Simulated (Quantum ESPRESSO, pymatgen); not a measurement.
# LaP: relaxed cells against the measured structure

The experiment: a structure determination of LaP (Journal of Solid State Chemistry 95 346 1991; from the Crystallography Open Database) gives coordinates of symmetry Fm-3m and, in the standard setting, a = 6.0250 Å; the temperature isn't stated. Of 1 other database entry left by a screen for date, conditions and known doubts (one for each paper, copies merged, outliers from papers on other subjects dropped), 1 agrees within 0.3 % on the edges; its volume differs by -0.6 %. The calculations give a static lattice, without the thermal and zero-point expansion that the measured cell holds, so a cell somewhat smaller than measured can be the better one. How near does each level of theory come, and at what cost?

Program: Quantum ESPRESSO 7.5. Level of theory: plane-wave DFT, scalar-relativistic, without spin-orbit coupling; levels PBEsol, LDA, vdW-DF-cx, rVV10, rev-vdW-DF2 and PBEsol-D3(BJ), program as each step says. Results are calculated unless marked as measured.

## 1. The structure

The structure is cubic, space group Fm-3m (No. 225). Conventional cell: a = 6.025 Å, b = 6.025 Å, c = 6.025 Å, α = 90.00°, β = 90.00°, γ = 90.00°. La has 6 P at 3.01 Å nearest. P has 6 La at 3.01 Å nearest. Farther neighbours are not listed.

## 2. PBEsol, the base run (Quantum ESPRESSO, GBRV 1.5 ultrasoft)

PBEsol is the base level; it sets the cell against which the other runs are read. The cutoff is 544 eV.

File pw.in:

```
&control
  calculation = 'vc-relax'
  pseudo_dir = './'
  outdir = './tmp'
  disk_io = 'none'
  tstress = .true.
  tprnfor = .true.
  forc_conv_thr = 3.89e-04
  etot_conv_thr = 1.0e-4
  nstep = 60
/
&system
  ibrav = 0
  nat = 2
  ntyp = 2
  ecutwfc = 40
  ecutrho = 240
  occupations = 'smearing'
  smearing = 'fd'
  degauss = 0.00367
/
&electrons
  conv_thr = 1.0e-08
  mixing_beta = 0.4
  electron_maxstep = 120
/
&ions
/
&cell
  press_conv_thr = 0.15
/
ATOMIC_SPECIES
  La 138.905 la_pbesol_v1.uspp.F.UPF
  P 30.974 p_pbesol_v1.5.uspp.F.UPF
CELL_PARAMETERS angstrom
  0.00000000 3.01250000 3.01250000
  3.01250000 0.00000000 3.01250000
  3.01250000 3.01250000 0.00000000
ATOMIC_POSITIONS crystal
  La 0.00000000 0.00000000 0.00000000
  P 0.50000000 0.50000000 0.50000000
K_POINTS automatic
  10 10 10 0 0 0
```

Run with:

```bash
> OMP_NUM_THREADS=1 mpirun -n 4 pw.x -nk 4 -in pw.in > pw.x.log
```

Output:

```text
Program PWSCF v.7.5 starts

     This program is part of the open-source Quantum ESPRESSO suite
     for quantum simulation of materials; please cite
         "P. Giannozzi et al., J. Phys.:Condens. Matter 21 395502 (2009);
         "P. Giannozzi et al., J. Phys.:Condens. Matter 29 465901 (2017);
         "P. Giannozzi et al., J. Chem. Phys. 152 154105 (2020);
          URL
     in publications or presentations arising from this work. More details at

     Parallel version (MPI & OpenMP), running on       4 processor cores
     Number of MPI processes:                 4
     Threads/MPI process:                     1

     MPI processes distributed on     1 nodes
     413082 MiB available memory on the printing compute node when the environment starts

     Current dimensions of program PWSCF are:
     Max number of different atomic species (ntypx) = 10
     Max number of k-points (npk) =  40000
     Max angular momentum in pseudopotentials (lmaxx) =  4
     Message from routine setup:
     using ibrav=0 with symmetry is DISCOURAGED, use correct ibrav instead

     K-points division:     npool     =       4
     Subspace diagonalization in iterative solution of the eigenvalue problem:
     a serial algorithm will be used

     G-vector sticks info
     --------------------
     sticks:   dense  smooth     PW     G-vecs:    dense   smooth      PW
     Sum        1069     721    211                23289    12627    2109

     Using Slab Decomposition

     bravais-lattice index     =            0
     lattice parameter (alat)  =       8.0508  a.u.
     unit-cell volume          =     368.9842 (a.u.)^3
     number of atoms/cell      =            2
     number of atomic types    =            2
     number of electrons       =        16.00
     number of Kohn-Sham states=           12
     kinetic-energy cutoff     =      40.0000  Ry
     charge density cutoff     =     240.0000  Ry
     scf convergence threshold =      1.0E-08
     mixing beta               =       0.4000
     number of iterations used =            8  plain     mixing
     energy convergence thresh.=      1.0E-04
     force convergence thresh. =      3.9E-04
     press convergence thresh. =      1.5E-01
     Exchange-correlation= SLA  PW   PSX  PSC
                           (   1   4  10   8   0   0   0)
     nstep                     =           60

     celldm(1)=   8.050835  celldm(2)=   0.000000  celldm(3)=   0.000000
     celldm(4)=   0.000000  celldm(5)=   0.000000  celldm(6)=   0.000000

     crystal axes: (cart. coord. in units of alat)
               a(1) = (   0.000000   0.707107   0.707107 )
               a(2) = (   0.707107   0.000000   0.707107 )
               a(3) = (   0.707107   0.707107   0.000000 )

     reciprocal axes: (cart. coord. in units 2 pi/alat)
               b(1) = ( -0.707107  0.707107  0.707107 )
               b(2) = (  0.707107 -0.707107  0.707107 )
               b(3) = (  0.707107  0.707107 -0.707107 )

     PseudoPot. # 1 for La read from file:
     ./la_pbesol_v1.uspp.F.UPF
     Pseudo is Ultrasoft + core correction, Zval = 11.0
     Generated by new atomic code, or converted to UPF format
     Using radial grid of  995 points,  8 beta functions with:
                l(1) =   0
                l(2) =   0
                l(3) =   1
                l(4) =   1
                l(5) =   2
                l(6) =   2
                l(7) =   3
                l(8) =   3
     Q(r) pseudized with  8 coefficients,  rinner =    1.700   1.700   1.700
                                                       1.700   1.700   1.700
                                                       1.700

     PseudoPot. # 2 for P  read from file:
     ./p_pbesol_v1.5.uspp.F.UPF
     Pseudo is Ultrasoft + core correction, Zval =  5.0
     Generated by new atomic code, or converted to UPF format
     Using radial grid of  903 points,  6 beta functions with:
                l(1) =   0
                l(2) =   0
[...]
Q(r) pseudized with  8 coefficients,  rinner =    1.300   1.300   1.300
                                                       1.300   1.300

     atomic species   valence    mass     pseudopotential
     La               11.00   138.90500     La( 1.00)
     P                 5.00    30.97400     P ( 1.00)

     48 Sym. Ops., with inversion, found

   Cartesian axes

     site n.     atom                  positions (alat units)
         1        La     tau(   1) = (   0.0000000   0.0000000   0.0000000  )
         2        P      tau(   2) = (   0.7071068   0.7071068   0.7071068  )

     number of k points=    47  Fermi-Dirac smearing, width (Ry)=  0.0037
     [... k-point list left out ...]

     Dense  grid:    23289 G-vectors     FFT dimensions: (  40,  40,  40)

     Smooth grid:    12627 G-vectors     FFT dimensions: (  36,  36,  36)

     Estimated max dynamical RAM per process >      83.44 MB

     Estimated total dynamical RAM >     316.71 MB

     Check: negative core charge=   -0.000001

     Initial potential from superposition of free atoms

     starting charge      15.9705, renormalised to      16.0000

     negative rho (up, down):  7.650E-02 0.000E+00
     Starting wfcs are   24 randomized atomic wfcs

     total cpu time spent up to now is        1.2 secs
[...]
b(3) = (  0.712617  0.712617 -0.712617 )

     PseudoPot. # 1 for La read from file:
     ./la_pbesol_v1.uspp.F.UPF
     Pseudo is Ultrasoft + core correction, Zval = 11.0
     Generated by new atomic code, or converted to UPF format
     Using radial grid of  995 points,  8 beta functions with:
[...]
Q(r) pseudized with  8 coefficients,  rinner =    1.700   1.700   1.700
                                                       1.700   1.700   1.700
                                                       1.700

     PseudoPot. # 2 for P  read from file:
     ./p_pbesol_v1.5.uspp.F.UPF
     Pseudo is Ultrasoft + core correction, Zval =  5.0
     Generated by new atomic code, or converted to UPF format
     Using radial grid of  903 points,  6 beta functions with:
[...]
l(2) =   0
                l(3) =   1
                l(4) =   1
                l(5) =   2
                l(6) =   2
     Q(r) pseudized with  8 coefficients,  rinner =    1.300   1.300   1.300
                                                       1.300   1.300

     atomic species   valence    mass     pseudopotential
     La               11.00   138.90500     La( 1.00)
     P                 5.00    30.97400     P ( 1.00)

     48 Sym. Ops., with inversion, found

   Cartesian axes

     site n.     atom                  positions (alat units)
         1        La     tau(   1) = (   0.0000000   0.0000000  -0.0000000  )
         2        P      tau(   2) = (   0.7016391   0.7016391   0.7016391  )

     number of k points=    47  Fermi-Dirac smearing, width (Ry)=  0.0037
     [... k-point list left out ...]

     Dense  grid:    22419 G-vectors     FFT dimensions: (  40,  40,  40)

     Smooth grid:    12339 G-vectors     FFT dimensions: (  36,  36,  36)

     Estimated max dynamical RAM per process >      81.36 MB

     Estimated total dynamical RAM >     309.01 MB

     Initial potential from superposition of free atoms

     starting charge      15.9705, renormalised to      16.0000

[...]
Starting wfcs are   24 randomized atomic wfcs

[...]
per-process dynamical memory:    57.1 Mb

     Self-consistent Calculation

[...]
c_bands:  1 eigenvalues not converged
     c_bands:  1 eigenvalues not converged
     c_bands:  1 eigenvalues not converged
     c_bands:  2 eigenvalues not converged
     c_bands:  1 eigenvalues not converged
     c_bands:  1 eigenvalues not converged
     c_bands:  1 eigenvalues not converged
     c_bands:  3 eigenvalues not converged
     c_bands:  2 eigenvalues not converged
     c_bands:  1 eigenvalues not converged
[...]
c_bands:  1 eigenvalues not converged
[...]
c_bands:  1 eigenvalues not converged
     c_bands:  3 eigenvalues not converged
[...]
total energy              =    -117.89746160 Ry
[...]
iteration # 12     ecut=    40.00 Ry     beta= 0.40
     Davidson diagonalization with overlap
     ethr =  1.29E-10,  avg # of iterations =  3.3

[...]
total cpu time spent up to now is       36.5 secs

     total energy              =    -117.89746161 Ry
     estimated scf accuracy    <          8.9E-10 Ry

     iteration # 13     ecut=    40.00 Ry     beta= 0.40
     Davidson diagonalization with overlap
     ethr =  5.57E-12,  avg # of iterations =  5.6

[...]
total cpu time spent up to now is       37.3 secs

     total energy              =    -117.89746161 Ry
     estimated scf accuracy    <          6.0E-10 Ry

     iteration # 14     ecut=    40.00 Ry     beta= 0.40
     Davidson diagonalization with overlap
     ethr =  3.76E-12,  avg # of iterations =  1.3

     negative rho (up, down):  5.887E-02 0.000E+00

     total cpu time spent up to now is       37.8 secs

     total energy              =    -117.89746161 Ry
     estimated scf accuracy    <          1.5E-10 Ry

     iteration # 15     ecut=    40.00 Ry     beta= 0.40
     Davidson diagonalization with overlap
     ethr =  9.57E-13,  avg # of iterations =  3.5

     negative rho (up, down):  5.887E-02 0.000E+00

     total cpu time spent up to now is       38.4 secs

     total energy              =    -117.89746161 Ry
     estimated scf accuracy    <          2.8E-10 Ry

     iteration # 16     ecut=    40.00 Ry     beta= 0.40
     Davidson diagonalization with overlap
     ethr =  9.57E-13,  avg # of iterations =  1.9

     negative rho (up, down):  5.887E-02 0.000E+00

     total cpu time spent up to now is       38.8 secs

     End of self-consistent calculation
     [... eigenvalues left out ...]
     the Fermi energy is     9.2909 ev

!    total energy              =    -117.89746161 Ry
     estimated scf accuracy    <          9.5E-11 Ry
     smearing contrib. (-TS)   =      -0.00014402 Ry
     internal energy E=F+TS    =    -117.89731759 Ry

     The total energy is F=E-TS. E is the sum of the following terms:
     one-electron contribution =      -1.40237745 Ry
     hartree contribution      =       8.15496678 Ry
     xc contribution           =     -54.78877032 Ry
     ewald contribution        =     -69.86113661 Ry

     convergence has been achieved in  16 iterations

     negative rho (up, down):  5.887E-02 0.000E+00

     Forces acting on atoms (cartesian axes, Ry/au):

     atom    1 type  1   force =    -0.00000000    0.00000000   -0.00000000
     atom    2 type  2   force =     0.00000000    0.00000000    0.00000000

     Total force =     0.000000     Total SCF correction =     0.000000

     Computing stress (Cartesian axis) and pressure

     negative rho (up, down):  5.887E-02 0.000E+00
          total   stress  (Ry/bohr**3)                   (kbar)     P=       -0.00
  -0.00000001   0.00000000  -0.00000000           -0.00        0.00       -0.00
   0.00000000  -0.00000001   0.00000000            0.00       -0.00        0.00
  -0.00000000   0.00000000  -0.00000001           -0.00        0.00       -0.00

     Message from routine punch:
     Nothing written, as per user request (disk_io='none')

     [... timings left out ...]
=------------------------------------------------------------------------------=
   JOB DONE.
=------------------------------------------------------------------------------=
```

Run time: 40 s. Hardware: 4 MPI ranks of Arm Neoverse V2, shared host; peak memory 0.54 GiB; 2.7 min of CPU time.

The steps of the relaxation:

```
step  energy less that of the first step (eV)  largest force (eV/Å)  volume (Å³)
   1                                   0.0000                0.0000        54.68
   2                                  -0.0042                0.0000        54.20
   3                                  -0.0069                0.0000        53.48
   4                                  -0.0069                0.0000        53.42
   5                                  -0.0069                0.0000        53.42
```

```
conventional cell, symmetrised  before  after  change
                         a (Å)   6.025  5.978  -0.8 %
                         b (Å)   6.025  5.978  -0.8 %
                         c (Å)   6.025  5.978  -0.8 %
              volume (Å³/atom)   27.34  26.71  -2.3 %
```

Final coordinates:

```
La P
1.0
     0.00000    2.98921    2.98921
     2.98921    0.00000    2.98921
     2.98921    2.98921    0.00000
La P
1 1
Direct
  0.00000 0.00000 0.00000
  0.50000 0.50000 0.50000
```

Quantum ESPRESSO ends a cell relaxation with one calculation on a basis chosen anew, whose energy isn't comparable with those of the walk. The program keeps the symmetry of the start, so no distortion to lower symmetry was tested.

Conventional cell: a = 5.9784 Å (-0.77 %); volume 26.710 Å³ an atom.

PBEsol: volume error -2.3 %.

## 3. LDA

The local density approximation comes next; it usually gives cells that are too small.

pw.in, as its differences from that of step 2:

```diff
@@ -32,4 +32,4 @@
 ATOMIC_SPECIES
-  La 138.905 la_pbesol_v1.uspp.F.UPF
-  P 30.974 p_pbesol_v1.5.uspp.F.UPF
+  La 138.905 la_lda_v1.uspp.F.UPF
+  P 30.974 p_lda_v1.5.uspp.F.UPF
 CELL_PARAMETERS angstrom
```

Output:

```text
[banner, memory and clock lines left out]
Program PWSCF v.7.5 starts

          URL

     Message from routine setup:
     using ibrav=0 with symmetry is DISCOURAGED, use correct ibrav instead

     G-vector sticks info

     bravais-lattice index     =            0
     lattice parameter (alat)  =       8.0508  a.u.
     unit-cell volume          =     368.9842 (a.u.)^3
     number of atoms/cell      =            2
[...]
Computing stress (Cartesian axis) and pressure

     negative rho (up, down):  6.513E-02 0.000E+00
          total   stress  (Ry/bohr**3)                   (kbar)     P=        0.01
[...]
-0.00000000   0.00000006   0.00000000           -0.00        0.01        0.00
   0.00000000   0.00000000   0.00000006            0.00        0.00        0.01

     Message from routine punch:
     Nothing written, as per user request (disk_io='none')

     [... timings left out ...]
[key lines of the parts left out:]
!    total energy              =    -118.00261861 Ry
the Fermi energy is     9.4035 ev
convergence has been achieved in  17 iterations
```

It took 37 s on 4 MPI ranks; peak memory 0.53 GiB; 2.5 min of CPU time.

Conventional cell: a = 5.9393 Å (-1.42 %); volume 26.188 Å³ an atom.

LDA: volume error -4.2 %, against -2.3 % for PBEsol; the edges move by 0.66 % at most.

## 4. vdW-DF-cx

vdW-DF-cx is a nonlocal functional that holds dispersion in the density itself; it runs on the PBE potentials.

pw.in, as its differences from that of step 3:

```diff
@@ -20,2 +20,3 @@
   degauss = 0.00367
+  input_dft = 'vdw-df-cx'
 /
@@ -32,4 +33,4 @@
 ATOMIC_SPECIES
-  La 138.905 la_lda_v1.uspp.F.UPF
-  P 30.974 p_lda_v1.5.uspp.F.UPF
+  La 138.905 la_pbe_v1.uspp.F.UPF
+  P 30.974 p_pbe_v1.5.uspp.F.UPF
 CELL_PARAMETERS angstrom
```

Output:

```text
[banner, memory and clock lines left out]
Program PWSCF v.7.5 starts

          URL

     IMPORTANT: XC functional enforced from input :
     Exchange-correlation= VDW-DF-CX
                           (   1   4  27   0   1   0   0)
     Any further DFT definition will be discarded
     Please, verify this is what you really want

     Message from routine setup:
     using ibrav=0 with symmetry is DISCOURAGED, use correct ibrav instead

[...]
0.00000000   0.00000000  -0.00000005            0.00        0.00       -0.01

     Message from routine punch:
     Nothing written, as per user request (disk_io='none')

     [... timings left out ...]
Note: The following floating-point exceptions are signalling: IEEE_UNDERFLOW_FLAG
Note: The following floating-point exceptions are signalling: IEEE_UNDERFLOW_FLAG
Note: The following floating-point exceptions are signalling: IEEE_UNDERFLOW_FLAG
Note: The following floating-point exceptions are signalling: IEEE_UNDERFLOW_FLAG
[key lines of the parts left out:]
!    total energy              =    -117.99643660 Ry
the Fermi energy is     9.2578 ev
convergence has been achieved in  14 iterations
```

Run time: 62 s. Hardware: 4 MPI ranks; peak memory 0.56 GiB; 4.1 min of CPU time.

Conventional cell: a = 5.9935 Å (-0.52 %); volume 26.913 Å³ an atom.

vdW-DF-cx: volume error -1.6 %, against -2.3 % for PBEsol; the edges move by 0.25 % at most.

## 5. rVV10

rVV10 joins a stiff exchange to a nonlocal correlation term; it runs on the PBE potentials.

pw.in, as its differences from that of step 4:

```diff
@@ -20,3 +20,3 @@
   degauss = 0.00367
-  input_dft = 'vdw-df-cx'
+  input_dft = 'rvv10'
 /
```

Output:

```text
[banner, memory and clock lines left out]
Program PWSCF v.7.5 starts

          URL

     IMPORTANT: XC functional enforced from input :
     Exchange-correlation= RVV10
                           (   1   4  13   4  26   0   0)
     Any further DFT definition will be discarded
     Please, verify this is what you really want

     Message from routine setup:
     using ibrav=0 with symmetry is DISCOURAGED, use correct ibrav instead

     G-vector sticks info
[...]
Computing stress (Cartesian axis) and pressure

     negative rho (up, down):  5.203E-02 0.000E+00
          total   stress  (Ry/bohr**3)                   (kbar)     P=        0.15
[...]
-0.00000000   0.00000102   0.00000000           -0.00        0.15        0.00
   0.00000000  -0.00000000   0.00000102            0.00       -0.00        0.15

     Message from routine punch:
     Nothing written, as per user request (disk_io='none')

     [... timings left out ...]
[key lines of the parts left out:]
!    total energy              =    -118.56282371 Ry
the Fermi energy is     8.9010 ev
convergence has been achieved in  21 iterations
```

It took 55 s on 4 MPI ranks; peak memory 0.58 GiB; 3.6 min of CPU time.

Conventional cell: a = 6.0883 Å (+1.05 %); volume 28.210 Å³ an atom.

rVV10: volume error +3.2 %, against -2.3 % for PBEsol; the edges move by 1.84 % at most.

(Continued in part 2 of 2.)

[Logs are printed without paths, hosts, clocks, repeated set-up lines and the standing remarks that a program may print on its own settings, such as how far it seeks lower states.]

[Hosts, paths, dates, database ids (printed as entryN), source tags and the programs' standing remarks are cut or masked in the printed files.]

[Quantum ESPRESSO's closing line is left out.]
